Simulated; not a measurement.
## Monolayer H-TaSe2: surface electronic structure

How far below the vacuum do the levels of monolayer H-TaSe2 lie, and where along the normal do they sit? The plain 1×1 cell leaves out the charge-density wave that the real sheet forms. Spin–orbit coupling is left out of the bands unless a step names it.

From the literature, measured:
- Band energy, first non-dispersive CDW state, below Fermi level: 0.3 eV (ARPES; MBE monolayer on bilayer graphene; Weak non-dispersive feature seen near graphene K point, overlapping graphene pi bands; charge-density-wave phase on a substrate.). “Controlling structure and interfacial interaction of monolayer TaSe2 on bilayer graphene”, 2024, arxiv:2407.19207.
- Band energy, lower non-dispersive band, below Fermi level: 0.9 eV (ARPES; MBE-grown monolayer on bilayer graphene; 10 K; Weak non-dispersive state, seen in the graphene K-point spectrum and overlapping graphene pi bands; charge density wave phase). “Controlling structure and interfacial interaction of monolayer TaSe2 on bilayer graphene”, 2024, pmc:11018566.

Main program and level: unnamed code; DFT, LDA, plane-wave PAW, default files, scalar-relativistic.

This is a report of a sequence of runs, with most program output left out.

## 1. The structure

It takes space group P-6m2 (No. 187, hexagonal). The conventional cell has a = 3.474 Å, b = 3.474 Å, c = 26.901 Å, α = 90.00°, β = 90.00°, γ = 120.00°. Nearest to Ta lie 6 Se at 2.61 Å. Se has 3 Ta at 2.61 Å nearest. Nearest to Se lie 3 Ta at 2.61 Å. Nearest to Se lie 3 Ta at 2.61 Å. Farther neighbours and most contacts between anions are not listed.

As a file:

```cif
data_structure
_symmetry_space_group_name_H-M 'P 1'
_symmetry_Int_Tables_number 1
_cell_length_a 3.4743
_cell_length_b 3.4743
_cell_length_c 26.9010
_cell_angle_alpha 90.000
_cell_angle_beta 90.000
_cell_angle_gamma 120.000
_cell_volume 281.21
loop_
_atom_site_label
_atom_site_type_symbol
_atom_site_fract_x
_atom_site_fract_y
_atom_site_fract_z
_atom_site_occupancy
Ta1 Ta 0.66667 0.33333 0.50000 1
Ta2 Ta 0.33333 0.66667 0.00000 1
Ta3 Ta 0.66667 0.33333 0.75124 1
Ta4 Ta 0.66667 0.33333 0.24876 1
Se5 Se 0.66667 0.33333 0.06181 1
Se6 Se 0.00000 0.00000 0.81316 1
Se7 Se 0.66667 0.33333 0.93819 1
Se8 Se 0.00000 0.00000 0.18684 1
Se9 Se 0.33333 0.66667 0.56194 1
Se10 Se 0.33333 0.66667 0.43806 1
Se11 Se 0.00000 0.00000 0.68936 1
Se12 Se 0.00000 0.00000 0.31064 1
```

## 2. The crystal that the slab is cut from

The crystal itself, as given and without relaxation, is the reference for what the surface changes.

input.yaml

```yaml
crystal:
  lattice:
    - [3.4742769071, 0.0, 0.0]
    - [-1.7371384535, 3.0088120613, 0.0]
    - [0.0, 0.0, 26.90100796]
  atoms:
    - { symbol: Ta, position: [0.6666666667, 0.3333333333, 0.5] }
    - { symbol: Ta, position: [0.3333333333, 0.6666666667, 0.0] }
    - { symbol: Ta, position: [0.6666666667, 0.3333333333, 0.7512388] }
    - { symbol: Ta, position: [0.6666666667, 0.3333333333, 0.2487612] }
    - { symbol: Se, position: [0.6666666667, 0.3333333333, 0.06181272] }
    - { symbol: Se, position: [0.0, 0.0, 0.81315671] }
    - { symbol: Se, position: [0.6666666667, 0.3333333333, 0.93818728] }
    - { symbol: Se, position: [0.0, 0.0, 0.18684329] }
    - { symbol: Se, position: [0.3333333333, 0.6666666667, 0.56194173] }
    - { symbol: Se, position: [0.3333333333, 0.6666666667, 0.43805827] }
    - { symbol: Se, position: [0.0, 0.0, 0.68936135] }
    - { symbol: Se, position: [0.0, 0.0, 0.31063865] }
kpoints:
  mp_grid: { grid: [12, 12, 2] }
scf:
  occupations: { method: fermi_dirac, width: 0.05 }
  n_extra_bands: 12
hamiltonian:
  xc: lda
  pseudopotentials: { kind: paw }
output:
  forces: true
  stress: true
  efg: { contact_densities: true }
  dos:
    projected: true
    de: 0.05
    e_range: [-30, 12]
    nscf_kmesh: { grid: [18, 18, 2] }
```

Command:

```
> dft run input.yaml --threads 2 --pin off --max-ram 4096MiB --backend cpu --events-out ev --progress --plain --runs-dir out
```

Wall time 3.3 min (2 threads of Arm Neoverse V2, shared host); peak memory 1.4 GiB; 6.7 min of CPU time.

Numbers from this step:

```
free energy                                    : -81806.2008 eV
energy at zero smearing                        : -81806.1597 eV
smearing term TS                               : 0.08223 eV
Fermi energy                                   : 9.771 eV
symmetry operations                            : 12
pressure                                       : -5.557 GPa
zero of energy                                 : Fermi level
share of occupied states in no projected shell : 0.0104 of the occupied states in the window
DOS at the Fermi level                         : 10.81 states/eV/cell
```

The spectra weight each projected shell by its atomic cross section (Dirac–Hartree–Slater) and angular factor, for unpolarised light with the analyser at 45° from the beam. Broadening, on top of any smearing of the DOS itself: a Gaussian of 0.45 eV and a Lorentzian of 0.2 eV plus 0.03 times the binding energy (full widths), Fermi edge at 300 K. The files freeze Ta 4f, so the spectra stop above those lines. Curves are cut 10 eV under the photon energy, above any shell that the free atom's threshold puts out of reach, or at the lower edge of the window: 15.6 eV at 40.8 eV, 15.6 eV at 250 eV, 15.6 eV at 1486.7 eV and 15.6 eV at 8047.8 eV. Dipole terms alone, which is rough above 3 keV; no background, satellites or final-state effects.

How the area divides among the shells (%):

```
shell  40.8 eV  250 eV  1486.7 eV  8047.8 eV
Ta 6s      0.1     0.9        0.9        2.6
Ta 5d     79.5    12.9       33.8       25.8
Se 4s      3.3    31.0       24.8       44.0
Se 4p     16.9    55.2       40.3       27.3
```

Cross sections used, in Mb an electron:

```
shell  40.8 eV  250 eV  1486.7 eV  8047.8 eV
Ta 6s    0.013  0.0031     2.3e-4     1.1e-5
Ta 5d      1.4  0.0054     0.0012     1.6e-5
Se 4s    0.075   0.020     0.0011     3.3e-5
Se 4p     0.14   0.014     6.9e-4     7.5e-6
```

At the Fermi level the DOS is 10.81 states/eV a cell, and on the broadened curves Ta 5d holds 74 % of the total there.

## 3. Relaxation

System of this step: TaSe2. The cell holds 3 atoms: 2 Se and 1 Ta. Cell: a = 3.474 Å, b = 3.474 Å, c = 18.330 Å, α = 90.0°, β = 90.0°, γ = 120.0°. It derives from TaSe2. How the cell was made: sheets cut from a layered crystal; 1 sheet. Regions: L1, 1 atom (1 Se); L2, 1 atom (1 Ta); L3, 1 atom (1 Se). Vacuum lies along c.

The cut or typed positions aren't at rest, and spectra shift with geometry, so the relaxation comes first. A dispersion term is on. Its parameters are those fitted for PBE, a rough choice beside LDA, which binds strongly by itself.

input.yaml

```yaml
crystal:
  lattice:
    - [3.474276907, 0.0, 0.0]
    - [-1.737138454, 3.008812061, 0.0]
    - [0.0, 0.0, 18.3302199648]
  atoms:
    - { symbol: Se, position: [0.0, 0.0, 0.590839607] }
    - { symbol: Ta, position: [0.666666667, 0.333333333, 0.500029689], spin: -0.6 }
    - { symbol: Se, position: [0.0, 0.0, 0.409160393] }
magnetization:
  spin_polarized: true
kpoints:
  mp_grid: { grid: [12, 12, 1] }
scf:
  occupations: { method: fermi_dirac, width: 0.05 }
  n_extra_bands: 8
hamiltonian:
  xc: lda
  pseudopotentials: { kind: paw }
  dispersion: d3bj
output:
  forces: true
  write_potential: true
  volumetric_format: []
relax:
  f_tol: 0.03
  max_steps: 45
  cell: { fix: [c, alpha, beta] }
```

Run time: 60 s. Hardware: 2 threads; peak memory 0.51 GiB; 2 min of CPU time.

Step by step:

```
step  energy less that of the first step (eV)  largest force component (eV/Å)  pressure (GPa)  volume (Å³)
   1                                   0.0000                          0.6177           -2.55       191.61
   2                                  -0.0598                          0.8440            2.42       173.44
   3                                  -0.1199                          0.2245           -0.34       179.06
   4                                  -0.1219                          0.0590           -0.06       180.37
   5                                  -0.1230                          0.0014           -0.01       179.35
  6*                                  -0.1221                          0.0015           -0.01       179.35
```

Relaxation steps marked * repeat the geometry before them on a plane-wave basis chosen anew for their cell, so energy and pressure can jump there.

The run keeps the 6 symmetry operations that it works with, so distortions that break them were not tested.

```
cell as run  before  after  change
      a (Å)   3.474  3.361  -3.3 %
      b (Å)   3.474  3.361  -3.3 %
```

Final coordinates:

```xyz
3
Lattice="3.3613 0.0000 0.0000 -1.6806 2.9110 0.0000 0.0000 0.0000 18.3302" Properties=species:S:1:pos:R:3
Se    0.0000    0.0000   10.8279
Ta    1.6806    0.9703    9.1653
Se    0.0000    0.0000    7.5027
```

This step gave:

```yaml
free_energy: -20452.4746 eV
energy_at_zero_smearing: -20452.4644 eV
smearing_term_ts: 0.02046 eV
fermi_energy: 0.4049 eV
symmetry_operations: 6
pressure: -0.007346 GPa
work_function_upper_face: 5.601 eV
work_function_lower_face: 5.601 eV
```

The relaxation ends with a largest force component of 0.0015 eV/Å. The starting moments have collapsed: the run ends non-magnetic.

## 4. Layer-resolved bands, DOS and potential

The main run: bands along the zone's path, the projected DOS and the planar potential.

input.yaml

```yaml
crystal:
  lattice:
    - [3.3612933749, 3.0e-10, 0.0]
    - [-1.6806466877, 2.9109654521, 0.0]
    - [0.0, 0.0, 18.3302199648]
  atoms:
    - { symbol: Se, position: [0.0, 0.0, 0.5907129791] }
    - { symbol: Ta, position: [0.6666666667, 0.3333333333, 0.5000098444], spin: -0.6 }
    - { symbol: Se, position: [0.0, 0.0, 0.4093068655] }
magnetization:
  spin_polarized: true
kpoints:
  mp_grid: { grid: [12, 12, 1] }
scf:
  occupations: { method: fermi_dirac, width: 0.05 }
  n_extra_bands: 8
hamiltonian:
  xc: lda
  pseudopotentials: { kind: paw }
output:
  forces: true
  write_potential: true
  volumetric_format: []
  efg: { contact_densities: true }
  dos:
    projected: true
    de: 0.05
    e_range: [-30, 12]
    method: { smearing: { sigma: 0.15, scheme: gaussian } }
  eigenstates:
    kpoints:
      - [0.33333333, 0.33333333, 0.0]
      - [0.31666667, 0.31666667, 0.0]
      - [0.3, 0.3, 0.0]
      - [0.28333333, 0.28333333, 0.0]
      - [0.26666667, 0.26666667, 0.0]
      - [0.25, 0.25, 0.0]
      # [... 40 more points ...]
      - [0.36666667, 0.26666667, 0.0]
      - [0.35, 0.3, 0.0]
    e_range: [-8.0, 4.0]
    unfold:
      supercell_matrix: [[1, 0, 0], [0, 1, 0], [0, 0, 1]]
      layers:
        axis: 3
        edges: [0.190942, 0.431878, 0.454595, 0.545405, 0.568122, 0.809058]
```

Elapsed: 33 s, on 2 threads; peak memory 0.57 GiB.

This step gave:

```
free energy                                    : -20451.4790 eV
energy at zero smearing                        : -20451.4687 eV
symmetry operations                            : 12
share of occupied states in no projected shell : 0.0106 of the occupied states in the window
DOS at the Fermi level                         : 2.544 states/eV/cell
```

A(k,E), total, spin up over k along the path and E. Zero: Fermi level.

Values in eV⁻¹, 12 rows by 16 columns, each cell a mean:
```
0.85 0.87 0.98 1.22 1.56 1.04 0.47 0.69 1.32 1.40 1.09 0.39 0.21 0.26 0.68 0.85
0.26 0.14 0.18 0.27 0.23 0.19 0.17 0.18 0.19 0.19 0.13 0.09 0.08 0.08 0.11 0.26
0.81 0.37 0.18 0.19 0.34 0.70 0.82 0.78 0.49 0.19 0.12 0.11 0.12 0.17 0.43 0.81
0.25 0.70 0.92 1.00 0.98 0.73 0.74 0.70 0.80 0.95 0.71 0.73 0.92 0.89 0.62 0.25
0.22 0.44 0.92 1.21 1.35 1.77 1.83 1.84 1.83 1.71 1.73 1.54 1.30 0.78 0.30 0.21
0.96 0.82 0.92 1.10 1.70 2.16 2.54 2.41 1.61 1.38 1.41 1.18 1.07 1.43 1.12 0.96
1.36 1.71 1.34 1.37 1.33 0.88 0.33 0.53 1.31 0.90 0.48 0.78 0.92 1.04 1.68 1.39
1.60 1.33 1.59 1.22 0.67 0.14 0.10 0.11 0.34 1.13 1.50 1.15 1.01 1.02 1.13 1.57
1.70 1.46 1.28 1.24 0.56 0.15 0.10 0.12 0.29 0.92 1.04 0.93 0.99 1.00 1.12 1.67
0.47 0.56 0.30 0.16 0.51 0.83 0.79 0.82 0.74 0.29 0.46 0.88 0.79 0.89 0.92 0.50
0.08 0.08 0.06 0.05 0.06 0.12 0.19 0.15 0.08 0.06 0.07 0.16 0.32 0.23 0.11 0.08
0.04 0.04 0.03 0.03 0.03 0.03 0.04 0.04 0.03 0.03 0.03 0.04 0.05 0.05 0.04 0.04
```
Columns: k along the path (Å⁻¹) from 0 to 2.95; rows upwards: E (eV) from -7.7 to 3.07.

A(k,E), total, spin dn over k along the path and E. Zero: Fermi level.

Ten even steps from '_' (0.02 eV⁻¹) to '@' (2.70 eV⁻¹), each cell a mean:
```
..::======----++####++::::::==**##**##**==::..____..::==::..
==--....::--====--....______....::::::..______________..--==
..________________________________________________________..
____________________________________________________________
--::______________....::::::....______________________..::--
::--==::......::--==============--..______________..--==--::
____..--========--::....::......::====::..::::--==--::..____
________..::--======++##%%%%**==::::--++########--..________
____..::==========++**++==++**%%%%%%##**++==----==::....____
--====--::--++++##%%**##%%%%****%%%%**++++++++++++##++==----
--::....--==::==++**@@@@@@@@@@**::::==++==--::::::--==::::--
------++==--++++++++==......--++++::....::==========****----
**##%%**====++====--__________::====--............::--**##**
++****++==++--==::______________::======----==========++**++
++--::==##**++--__________________::++**##++--::::::::::--++
**++++++--++++--..________________::==--::--==============**
******==--....::==::..______..::----::----........::--++##**
........________..--==------==--..______::==--::--====::....
______________________........____________..::----....______
____________________________________________________________
____________________________________________________________
____________________________________________________________
```
Columns: k along the path (Å⁻¹) from 0 to 2.95; rows upwards: E (eV) from -7.7 to 3.07.

A(k,E), top over k along the path and E. Zero: Fermi level.

Values in eV⁻¹, 12 rows by 16 columns, each cell a mean:
```
0.10 0.20 0.34 0.48 0.70 0.51 0.23 0.34 0.63 0.60 0.37 0.09 0.03 0.04 0.07 0.09
0.04 0.04 0.06 0.11 0.10 0.09 0.08 0.08 0.09 0.08 0.05 0.03 0.02 0.02 0.03 0.04
0.18 0.09 0.06 0.07 0.13 0.27 0.33 0.31 0.19 0.07 0.05 0.04 0.05 0.06 0.11 0.18
0.07 0.19 0.27 0.33 0.38 0.32 0.31 0.30 0.32 0.33 0.24 0.27 0.36 0.31 0.18 0.07
0.11 0.25 0.57 0.72 0.74 0.85 0.79 0.84 0.94 0.89 0.85 0.79 0.73 0.44 0.16 0.11
0.55 0.50 0.52 0.56 0.77 0.88 0.98 0.94 0.67 0.65 0.74 0.66 0.61 0.84 0.67 0.55
0.90 1.04 0.75 0.72 0.63 0.33 0.12 0.19 0.55 0.47 0.24 0.37 0.43 0.54 1.03 0.92
0.88 0.71 0.84 0.61 0.27 0.06 0.04 0.05 0.13 0.54 0.83 0.60 0.49 0.50 0.57 0.86
0.96 0.80 0.66 0.57 0.25 0.07 0.04 0.05 0.13 0.41 0.52 0.58 0.64 0.62 0.63 0.94
0.26 0.31 0.15 0.08 0.23 0.37 0.35 0.37 0.33 0.13 0.22 0.47 0.45 0.50 0.53 0.28
0.05 0.04 0.03 0.02 0.03 0.05 0.08 0.07 0.04 0.03 0.03 0.09 0.18 0.13 0.06 0.05
0.02 0.02 0.02 0.01 0.01 0.01 0.02 0.02 0.01 0.01 0.02 0.02 0.03 0.03 0.02 0.02
```
Columns: k along the path (Å⁻¹) from 0 to 2.95; rows upwards: E (eV) from -7.7 to 3.07.

A(k,E), middle over k along the path and E. Zero: Fermi level.

Ten even steps from '_' (0.02 eV⁻¹) to '@' (2.55 eV⁻¹), each cell a mean:
```
::==**++++--==**####==::..::==******##%%++--......::==**==::
##++::..::======::....________..::::::....____________..++##
....________..__________________________________________....
..________________________________________________________..
++--..____________......::......______________________..--++
--++**--::....::--==----------==--..______________::==**++--
__..::==++++++==::..............::====::..::::--====--..____
________....::::::::--++**++--::....--******++++::..________
______......::::::--==------==++====++==--::....::..________
::::::......----**##****##******##++--::::::::::::--::::::::
....____::::..::--==##@@@@@@%%==::..::--::::........::......
......::::::------====......--++--..__....::------::::::....
----==--::::::::----__________::==::..______........::------
--======----::--::______________::--::::::--------========--
::....::==++==::__________________..--====--::::::........::
::::::::::--==--..________________::--::............::::::::
::--::::::....::==::..______..::==--::--::__________..::--::
________________..--====--====--..______..::........::..____
______________________..::....______________......__________
____________________________________________________________
____________________________________________________________
____________________________________________________________
```
Columns: k along the path (Å⁻¹) from 0 to 2.95; rows upwards: E (eV) from -7.7 to 3.07.

(Part 1 of 3 ends here.)

[Logs are printed without paths, hosts, clocks, repeated set-up lines and the standing remarks that a program may print on its own settings, such as how far it seeks lower states.]

[Hosts, paths, dates, database ids (printed as entryN), source tags and the programs' standing remarks are cut or masked in the printed files.]

[Maps of the electrostatic potential energy from the program leave out the sawtooth potential of an applied field or a dipole correction, so their vacuum need not be flat; work functions include it.]
